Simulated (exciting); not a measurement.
# Core excitons at the Se K edge of BeSe, part 2 of 3

How far do the exchange and direct terms reshape the Se K edge of BeSe?

exciting sodium; X-ray absorption, core-level Bethe-Salpeter equation, exchange and statically screened direct term, Tamm-Dancoff, all-electron LAPW+lo LDA.

So far. Step 3 (A richer basis for the empty states): Against the first ground state the total energy moves by -3 meV an atom and the gap by -0.01 eV.

The database entry behind the starting cell differs from later determinations by our own check (about 1.3 % short), so it need not match the best structure at ambient conditions.

### Step 4. Screening, kernels and BSE for Se atom 1

The absorber has 4 Be at 2.20 Å (tetrahedral, site symmetry -43m).

input.xml reads:

```
<input>
  <title>BeSe</title>
  <structure speciespath="." autormt="false" epslat="1.0e-5">
    <crystal>
      <basevect>0.0000000000 4.7904557250 4.7904557250</basevect>
      <basevect>4.7904557250 0.0000000000 4.7904557250</basevect>
      <basevect>4.7904557250 4.7904557250 0.0000000000</basevect>
    </crystal>
    <species speciesfile="Se.xml" rmt="2.240">
      <atom coord="0.7500000000 0.7500000000 0.7500000000"/>
    </species>
    <species speciesfile="Be.xml" rmt="1.784">
      <atom coord="0.0000000000 0.0000000000 0.0000000000"/>
    </species>
  </structure>
  <groundstate do="skip" xctype="LDA_PW" ngridk="5 5 5" rgkmax="7" gmaxvr="14" nempty="8" swidth="0.001" maxscl="100" epsengy="1e-5"/>
  <xs xstype="BSE" ngridk="5 5 5" ngridq="5 5 5" vkloff="0.097 0.273 0.493" rgkmax="7" nempty="18" gqmax="3" lmaxapwwf="5" lmaxemat="2" broad="0.04300" tevout="true">
    <energywindow intv="458.029 459.646" points="439"/>
    <screening screentype="full" nempty="34"/>
    <BSE xas="true" xasspecies="1" xasatom="1" xasedge="K" bsetype="singlet" nstlxas="1 14"/>
    <qpointset>
      <qpoint>0 0 0</qpoint>
    </qpointset>
    <plan>
      <doonly task="xsgeneigvec"/>
      <doonly task="writepmatxs"/>
      <doonly task="scrgeneigvec"/>
      <doonly task="scrwritepmat"/>
      <doonly task="screen"/>
      <doonly task="scrcoulint"/>
      <doonly task="exccoulint"/>
    </plan>
  </xs>
</input>
```

input.xml for the last start (plan only) reads:

```
  <plan>
    <doonly task="bse"/>
  </plan>
```

On the command line:

```bash
$ OMP_NUM_THREADS=1 mpirun -n 2 exciting
$ OMP_NUM_THREADS=2 exciting
```

Numbers of over 12 decimals in the logs are rounded to 6 here.

Log:

```text
| EXCITING SODIUM started for task xsgeneigvec ( 301)                          =
One-shot GS runs for BSE calculations
One-shot GS runs for k+qmt/2 grids
Info(xsgeneigvec): Generating eigenvectors for Q-point      1
Info(xsgeneigvec): Generation of eigenvectors finished
| EXCITING SODIUM started for task writepmatxs ( 320)                          =
Info(writepmatxs): Momentum matrix elements finished
| EXCITING SODIUM started for task scrgeneigvec ( 401)                         =
One-shot GS runs for BSE calculations
One-shot GS runs for k+qmt/2 grids
Info(xsgeneigvec): Generating eigenvectors for Q-point      1
Using screening GS parameters.
Info(xsgeneigvec): Generation of eigenvectors finished
| EXCITING SODIUM started for task scrwritepmat ( 420)                         =
Info(writepmatxs): Momentum matrix elements finished
Info(scrwritepmat): Momentum matrix elements for screening finished
| EXCITING SODIUM started for task screen ( 430)                               =
Info(screenlauncher): Calculating screening for unshifted q-grid.
Info(screenlauncher): Number of q points:      14
Info(screenlauncher): lowest (partially)  unoccupied state:     10
Info(screenlauncher): highest (partially) occupied state  :      9
Info(screenlauncher): number of occupied states considered:    9
Info(screenlauncher): number of unoccupied states considered:   35
Info(screenlauncher): Starting loop over q-points
Info(screenlauncher): Screening for unshifted q-grid finished
Info(screenlauncher): Screening finished
| EXCITING SODIUM started for task scrcoulint ( 440)                           =
Info(scrcoulintlauncher): Setting up screened Coulomb interaction matrix W.
Info(scrcoulintlauncher): Using momentum transfer vectors from list :   1 to  1
Info(scrcoulintlauncher): Calculating screened Coulomb interaction matrix W
Info(scrcoulintlauncher): Momentum transfer list index: iqmt=  1
Info(scrcoulintlauncher): Momentum transfer: vqmtl=   0.000   0.000   0.000
Info(scrcoulintlauncher): Calculating RR block of W
Info(scrcoulint): Inspecting occupations...
Info(setranges_modxs): Number of non-reduced k-points:      125
Info(setranges_modxs): Number of states considered:       28
Info(setranges_modxs): Number of (partially) occupied states:       18
Info(setranges_modxs): Highest (partially) occupied states:        9
Info(setranges_modxs): Number of (partially) unoccupied states:       19
Info(setranges_modxs): Lowest (partially) unoccupied states:       10
Info(scrcoulint): Selecting transitions...
Info(select_transitions): Inspecting transitions in the  band interval:
  lowest occupied state:   1
  highest occupied state:   2
  lowest unoccupied state:  10
  highest unoccupied state:  23
  Opening gap with a scissor of:      0.000/H      0.000/eV
Info(select_transitions): Number of participating transitions:    3500
Info(scrcoulint): Size of file SCCLI will be about     0.092000 GB
Info(scrcoulint): Using q-grid
Info(scrcoulint): Number of reduced q-points:     14
Info(scrcoulint): Number of non-reduced q-points:    125
Info(scrcoulint): Calculating W(G1,G2,qr) fourier coefficients
Info(scrcoulint): Calculating W matrix elements
Info(scrcoulintlauncher): Screened coulomb interaction finished for iqmt=   1
| EXCITING SODIUM started for task exccoulint ( 441)                           =
Info(exccoulintlauncher): Setting up exchange interaction matrix V.
Info(exccoulintlauncher): Using momentum transfer vectors from list :   1 to  1
Info(exccoulintlauncher):Calculating exchange interaction matrix V
Info(exccoulintlauncher): Momentum transfer list index: iqmt=  1
Info(exccoulintlauncher): Momentum transfer: vqmtl=   0.000   0.000   0.000
Info(exccoulintlauncher): Calculating RR block of V
Info(exccoulint): Inspecting occupations...
Info(setranges_modxs): Number of non-reduced k-points:      125
Info(setranges_modxs): Number of states considered:       28
Info(setranges_modxs): Number of (partially) occupied states:       18
Info(setranges_modxs): Highest (partially) occupied states:        9
Info(setranges_modxs): Number of (partially) unoccupied states:       19
Info(setranges_modxs): Lowest (partially) unoccupied states:       10
Info(exccoulint): Selecting transitions...
Info(select_transitions): Inspecting transitions in the  band interval:
  lowest occupied state:   1
  highest occupied state:   2
  lowest unoccupied state:  10
  highest unoccupied state:  23
  Opening gap with a scissor of:      0.000/H      0.000/eV
Info(select_transitions): Number of participating transitions:    3500
Info(exccoulint): Size of file EXCLI will be about     0.092000 GB
Info(exccoulint): Generating plane wave matrix elements for momentum transfer iqmt=   1
  Timing (in seconds)	   :     542.395
Info(exccoulint): Generating V matrix elements
Info(exccoulint): Zeroing Coulomb potential at G+qmt index:  1
Info(exccoulintlauncher): Exchange interaction finished for iqmt=   1
| EXCITING SODIUM started for task bse ( 445)                                  =
Info(bselauncher): Init time:    0.440780
Info(bselauncher): Setting up and diagonalizing BSE Hamiltonian.
Info(bselauncher): Using momentum transfer vectors from list :   1 to  1
Info(bselauncher): Distributing qmt-points over   1 processes.
Info(bselauncher): BSE type: singlet
Info(bselauncher): Momentum transfer list index: iqmt=  1
Info(bselauncher): Momentum transfer: vqmtl=   0.000   0.000   0.000
Info(bse): Inspecting occupations...
Info(setranges_modxs): Number of non-reduced k-points:      125
Info(setranges_modxs): Number of states considered:       28
Info(setranges_modxs): Number of (partially) occupied states:       18
Info(setranges_modxs): Highest (partially) occupied states:        9
Info(setranges_modxs): Number of (partially) unoccupied states:       19
Info(setranges_modxs): Lowest (partially) unoccupied states:       10
Info(select_transitions): Inspecting transitions in the  band interval:
  lowest occupied state:   1
  highest occupied state:   2
  lowest unoccupied state:  10
  highest unoccupied state:  23
  Opening gap with a scissor of:      0.000/H      0.000/eV
Info(select_transitions): Number of participating transitions:    3500
Info(bse): Selecting transitions...
Info(bse):bsegap (eV): 12475.481275
Info(bse): Assembling BSE matrix
  RR/RA blocks of global BSE-Hamiltonian:
  Size of the Hamiltonian:    3500
  Number of k-points:     125
  Distributing matrix to   1 processes
  Local matrix shape   3500 x  3500
Info(bse): max local RAM needed for BSE matrices ~     0.182539 GB
Info(setup_bse_block): Setting up RR part of hamiltonian
Info(setup_bse_block): Singlet spin state
Info(bse): Diagonalizing RR Hamiltonian (TDA)
Info(bse): Invoking Lapack routine ZHEEVR
      3500 eigen solutions found in the interval:
         i1=       1 i2=    3500
Info(bse): Writing excition energies and oscillator strengths to text file.
Info(makespectrum_dist): Making spectrum using formula for coupling with time reversed AR basis.
Info(makespectrum_dist): Using formalism for vanishing momentum transfer.
Info(writederived): Writing quantities derived from the macroscopic dielectric function.
Info(bselauncher): Spectrum finished for iqmt=  1
Info(bselauncher): All done for BSE type singlet
```

Run time: 18 min. Hardware: 2 MPI ranks of Intel Xeon Platinum 8375C at 2.90GHz (Ice Lake), shared host.

Wall time by task: xsgeneigvec 4.3 s, writepmatxs 9.7 s, scrgeneigvec 3.5 s, scrwritepmat 2 s, screen 1.8 min, scrcoulint 6.2 min, exccoulint 9.1 min, bse 40 s.

The Se K spectrum of Se atom 1 (energy from the Kohn–Sham onset, core level to the lowest empty state found on the meshes used, 12475.48 eV; the shifted mesh sets it, since it comes nearer the band minimum than the ground-state mesh; Im ε scaled to the maximum of the singlet run; cut below the end of the band set):

| E (eV) | Im ε |
| --- | --- |
| -8.0 | 0.03 |
| -7.5 | 0.03 |
| -7.0 | 0.03 |
| -6.5 | 0.04 |
| -6.0 | 0.04 |
| -5.5 | 0.04 |
| -5.0 | 0.05 |
| -4.5 | 0.06 |
| -4.0 | 0.06 |
| -3.5 | 0.07 |
| -3.0 | 0.09 |
| -2.5 | 0.10 |
| -2.0 | 0.12 |
| -1.5 | 0.16 |
| -1.0 | 0.20 |
| -0.5 | 0.27 |
| 0.0 | 0.38 |
| 0.5 | 0.52 |
| 1.0 | 0.68 |
| 1.5 | 0.83 |
| 2.0 | 0.94 |
| 2.5 | 1.00 |
| 3.0 | 0.99 |
| 3.5 | 0.94 |
| 4.0 | 0.90 |
| 4.5 | 0.86 |
| 5.0 | 0.82 |
| 5.5 | 0.78 |
| 6.0 | 0.74 |
| 6.5 | 0.69 |
| 7.0 | 0.66 |
| 7.5 | 0.64 |
| 8.0 | 0.62 |
| 8.5 | 0.61 |
| 9.0 | 0.59 |
| 9.5 | 0.56 |
| 10.0 | 0.54 |
| 10.5 | 0.52 |
| 11.0 | 0.51 |
| 11.5 | 0.50 |
| 12.0 | 0.49 |
| 12.5 | 0.45 |
| 13.0 | 0.41 |
| 13.5 | 0.37 |
| 14.0 | 0.34 |
| 14.5 | 0.32 |
| 15.0 | 0.30 |
| 15.5 | 0.28 |
| 16.0 | 0.27 |
| 16.5 | 0.27 |
| 17.0 | 0.28 |
| 17.5 | 0.29 |
| 18.0 | 0.29 |
| 18.5 | 0.29 |

Maxima (height): 2.7 eV (1.00).

The Hamiltonian has 3500 rows. The lowest groups of eigenvalues and the brightest ones, on the scale above. Core spinors bring spin-forbidden partners, so dark means forbidden by spin or by symmetry, and the shifted mesh splits states that symmetry would keep together:

| energy (eV) | states within 10 meV | relative strength |
| --- | --- | --- |
| -0.425 | 2 | 0.015 |
| -0.172 | 2 | 0.044 |
| -0.084 | 2 | 0.054 |
| 0.097 | 2 | 0.12 |
| 0.143 | 2 | 0.054 |
| 0.174 | 2 | 0.051 |
| 0.972 | 2 | 0.80 |
| 1.047 | 2 | 0.91 |
| 2.119 | 4 | 0.97 |
| 2.546 | 2 | 0.95 |
| 2.687 | 4 | 1.00 |
| 2.721 | 2 | 0.95 |
| 4.927 | 4 | 0.86 |

### Step 5. Independent particles

Edit input.xml of step 4 so:

```diff
@@ -19,3 +19,3 @@
     <screening screentype="full" nempty="34"/>
-    <BSE xas="true" xasspecies="1" xasatom="1" xasedge="K" bsetype="singlet" nstlxas="1 14"/>
+    <BSE xas="true" xasspecies="1" xasatom="1" xasedge="K" bsetype="IP" nstlxas="1 14"/>
     <qpointset>
@@ -24,9 +24,3 @@
     <plan>
-      <doonly task="xsgeneigvec"/>
-      <doonly task="writepmatxs"/>
-      <doonly task="scrgeneigvec"/>
-      <doonly task="scrwritepmat"/>
-      <doonly task="screen"/>
-      <doonly task="scrcoulint"/>
-      <doonly task="exccoulint"/>
+      <doonly task="bse"/>
     </plan>
```

On the command line:

```bash
$ OMP_NUM_THREADS=2 exciting
```

Log:

```text
| EXCITING SODIUM started for task bse ( 445)                                  =
Info(bselauncher): Init time:    0.442219
Info(bselauncher): Setting up and diagonalizing BSE Hamiltonian.
Info(bselauncher): Using momentum transfer vectors from list :   1 to  1
Info(bselauncher): Distributing qmt-points over   1 processes.
Info(bselauncher): BSE type: IP
Info(bselauncher): Momentum transfer list index: iqmt=  1
Info(bselauncher): Momentum transfer: vqmtl=   0.000   0.000   0.000
Info(bse): Inspecting occupations...
Info(setranges_modxs): Number of non-reduced k-points:      125
[...]
highest unoccupied state:  23
  Opening gap with a scissor of:      0.000/H      0.000/eV
Info(select_transitions): Number of participating transitions:    3500
Info(bse): Selecting transitions...
Info(bse):bsegap (eV): 12475.481275
Info(bse): IP requested, nothing much to do
Info(bse): Writing excition energies and oscillator strengths to text file.
Info(makespectrum_dist): Making spectrum using formula for coupling with time reversed AR basis.
Info(makespectrum_dist): Using formalism for vanishing momentum transfer.
Info(writederived): Writing quantities derived from the macroscopic dielectric function.
Info(bselauncher): Spectrum finished for iqmt=  1
Info(bselauncher): All done for BSE type IP
```

The job ended after 1.5 s (2 threads).

Maxima (height): 6.7 eV (0.74) and 13.0 eV (0.68). Against the singlet run the r.m.s. difference is 45 %. Moving the earlier curve by +3.0 eV leaves 19 %. The highest maximum lies at 6.7 eV (0.74), against 2.7 eV (1.00).

### Step 6. Exchange alone

Edit input.xml of step 5 so:

```diff
@@ -19,3 +19,3 @@
     <screening screentype="full" nempty="34"/>
-    <BSE xas="true" xasspecies="1" xasatom="1" xasedge="K" bsetype="IP" nstlxas="1 14"/>
+    <BSE xas="true" xasspecies="1" xasatom="1" xasedge="K" bsetype="RPA" nstlxas="1 14"/>
     <qpointset>
```

On the command line:

```bash
$ OMP_NUM_THREADS=2 exciting
```

Log:

```text
| EXCITING SODIUM started for task bse ( 445)                                  =
Info(bselauncher): Init time:    0.438414
Info(bselauncher): Setting up and diagonalizing BSE Hamiltonian.
Info(bselauncher): Using momentum transfer vectors from list :   1 to  1
Info(bselauncher): Distributing qmt-points over   1 processes.
Info(bselauncher): BSE type: RPA
Info(bselauncher): Momentum transfer list index: iqmt=  1
Info(bselauncher): Momentum transfer: vqmtl=   0.000   0.000   0.000
Info(bse): Inspecting occupations...
Info(setranges_modxs): Number of non-reduced k-points:      125
[...]
Info(setup_bse_block): Setting up RR part of hamiltonian
Info(setup_bse_block): Using RPA approximation
Info(bse): Diagonalizing RR Hamiltonian (TDA)
Info(bse): Invoking Lapack routine ZHEEVR
      3500 eigen solutions found in the interval:
         i1=       1 i2=    3500
Info(bse): Writing excition energies and oscillator strengths to text file.
Info(makespectrum_dist): Making spectrum using formula for coupling with time reversed AR basis.
Info(makespectrum_dist): Using formalism for vanishing momentum transfer.
Info(writederived): Writing quantities derived from the macroscopic dielectric function.
Info(bselauncher): Spectrum finished for iqmt=  1
Info(bselauncher): All done for BSE type RPA
```

The job ended after 39 s (2 threads).

Maxima (height): 6.7 eV (0.74) and 13.0 eV (0.68). The spectrum is that of the independent-particle run within 1 %.

### Step 7. Direct term alone

Edit input.xml of step 6 so:

```diff
@@ -19,3 +19,3 @@
     <screening screentype="full" nempty="34"/>
-    <BSE xas="true" xasspecies="1" xasatom="1" xasedge="K" bsetype="RPA" nstlxas="1 14"/>
+    <BSE xas="true" xasspecies="1" xasatom="1" xasedge="K" bsetype="triplet" nstlxas="1 14"/>
     <qpointset>
```

On the command line:

```bash
$ OMP_NUM_THREADS=2 exciting
```

Log:

```text
| EXCITING SODIUM started for task bse ( 445)                                  =
Info(bselauncher): Init time:    0.437352
Info(bselauncher): Setting up and diagonalizing BSE Hamiltonian.
Info(bselauncher): Using momentum transfer vectors from list :   1 to  1
Info(bselauncher): Distributing qmt-points over   1 processes.
Info(bselauncher): BSE type: triplet
Info(bselauncher): Momentum transfer list index: iqmt=  1
Info(bselauncher): Momentum transfer: vqmtl=   0.000   0.000   0.000
Info(bse): Inspecting occupations...
[...]
Info(setup_bse_block): Setting up RR part of hamiltonian
Info(setup_bse_block): Triplet spin state
Info(bse): Diagonalizing RR Hamiltonian (TDA)
Info(bse): Invoking Lapack routine ZHEEVR
      3500 eigen solutions found in the interval:
         i1=       1 i2=    3500
Info(bse): Writing excition energies and oscillator strengths to text file.
Info(makespectrum_dist): Making spectrum using formula for coupling with time reversed AR basis.
Info(makespectrum_dist): Using formalism for vanishing momentum transfer.
Info(writederived): Writing quantities derived from the macroscopic dielectric function.
Info(bselauncher): Spectrum finished for iqmt=  1
Info(bselauncher): All done for BSE type triplet
```

It took 39 s on 2 threads.

Maxima (height): 2.7 eV (1.00). The spectrum is that of the singlet run within 1 %.

### Step 8. A changed run

In this try the input is made faulty on purpose, to show what that does.

Edit input.xml of step 7 so:

```diff
@@ -16,6 +16,6 @@
   <groundstate do="skip" xctype="LDA_PW" ngridk="5 5 5" rgkmax="7" gmaxvr="14" nempty="8" swidth="0.001" maxscl="100" epsengy="1e-5"/>
-  <xs xstype="BSE" ngridk="5 5 5" ngridq="5 5 5" vkloff="0.097 0.273 0.493" rgkmax="7" nempty="18" gqmax="3" lmaxapwwf="5" lmaxemat="2" broad="0.04300" tevout="true">
+  <xs xstype="BSE" ngridk="5 5 5" ngridq="5 5 5" vkloff="0.097 0.273 0.493" rgkmax="7" nempty="18" gqmax="0.6" lmaxapwwf="5" lmaxemat="2" broad="0.04300" tevout="true">
     <energywindow intv="458.029 459.646" points="439"/>
     <screening screentype="full" nempty="34"/>
-    <BSE xas="true" xasspecies="1" xasatom="1" xasedge="K" bsetype="triplet" nstlxas="1 14"/>
+    <BSE xas="true" xasspecies="1" xasatom="1" xasedge="K" bsetype="singlet" nstlxas="1 14"/>
     <qpointset>
@@ -24,3 +24,6 @@
     <plan>
-      <doonly task="bse"/>
+      <doonly task="xsgeneigvec"/>
+      <doonly task="screen"/>
+      <doonly task="scrcoulint"/>
+      <doonly task="exccoulint"/>
     </plan>
```

On the command line:

```bash
$ OMP_NUM_THREADS=1 mpirun -n 2 exciting
```

Log:

```text
| EXCITING SODIUM started for task xsgeneigvec ( 301)                          =
One-shot GS runs for BSE calculations
One-shot GS runs for k+qmt/2 grids
Info(xsgeneigvec): Generating eigenvectors for Q-point      1
Info(xsgeneigvec): Generation of eigenvectors finished
| EXCITING SODIUM started for task screen ( 430)                               =
Info(screenlauncher): Calculating screening for unshifted q-grid.
Info(screenlauncher): Number of q points:      14
Info(screenlauncher): lowest (partially)  unoccupied state:     10
Info(screenlauncher): highest (partially) occupied state  :      9
Info(screenlauncher): number of occupied states considered:    9
Info(screenlauncher): number of unoccupied states considered:   35
Info(screenlauncher): Starting loop over q-points
malloc(): unaligned tcache chunk detected
Program received signal SIGABRT: Process abort signal.
signal 6 (Aborted).
```

The job ended after 28 s (2 MPI ranks).

The run ended with an error.

What this input changed: cutoff of the kernels (bohr⁻¹) from 3 to 0.6.

(Part 2 of 3 ends here.)

[Banner, clock and machine lines of the logs are left out without a mark of their own.]

[Logs are printed without paths, hosts, clocks, repeated set-up lines and the standing remarks that a program may print on its own settings, such as how far it seeks lower states.]

[Hosts, paths, dates, database ids (printed as entryN), source tags and the programs' standing remarks are cut or masked in the printed files.]
